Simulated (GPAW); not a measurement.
AlN (P6_3mc), treated twice.

The database entry behind the starting cell differs from later determinations by our own check (inner coordinate u about 0.002 short), so it need not match the best structure at ambient conditions.

```xyz
4
Lattice="3.1130 0.0000 0.0000 -1.5565 2.6959 0.0000 0.0000 0.0000 4.9810" Properties=species:S:1:pos:R:3 pbc="T T T"
Al    0.0000    1.7973    0.0000
Al    1.5565    0.8986    2.4905
N     0.0000    1.7973    1.8928
N     1.5565    0.8986    4.3833
```

The cell and positions come from the Crystallography Open Database and are kept as given unless a step says otherwise.

The first (GPAW, G0W0 on LDA, PAW, 6×6×4 mesh, 174 bands, screening to 150 eV, Godby-Needs plasmon pole) moved the gap on the mesh from 4.25 eV to 5.81 eV.

**Question.** What gap does the second give (GPAW, G0W0 with rALDA vertex on LDA, PAW, 6×6×4 mesh, 81 bands, screening to 90 eV, Godby-Needs plasmon pole)?

5.75 eV, that is −0.06 eV from the first. 

These stock PAW sets were not made for GW.

In the G0W0 with rALDA vertex run levels were corrected at 1 k point alone, so a gap called «on the mesh» is the least over those, and an edge elsewhere would be missed.

Wall times in the study that this comes from, which may hold more runs than are used here (GPAW, LDA, AlN, 4 atoms, k-mesh 6×6×4, cutoff 600 eV), all on 4 MPI ranks of Arm Neoverse V1, shared host:

| run | bands | screening cutoff | frequencies | wall time |
| --- | --- | --- | --- | --- |
| states at fixed density | 184 | – | – | 24 s |
| GW | 174 | 150 eV | plasmon pole | 9.1 min |
| GW | 81 | 90 eV | plasmon pole | 2.5 min |

Each time is that of one step. Some steps read the files of earlier runs, which need not all be listed here.

[Paths, hosts, dates, memory and timing lines, banners, echoed tables and standing remarks are left out of the program output.]

[Logs are printed without paths, hosts, clocks, repeated set-up lines and the standing remarks that a program may print on its own settings, such as how far it seeks lower states.]

[Runs of the session that timed out or met a known fault of the program may be left out.]

[Hosts, paths, dates, database ids (printed as entryN), source tags and the programs' standing remarks are cut or masked in the printed files.]
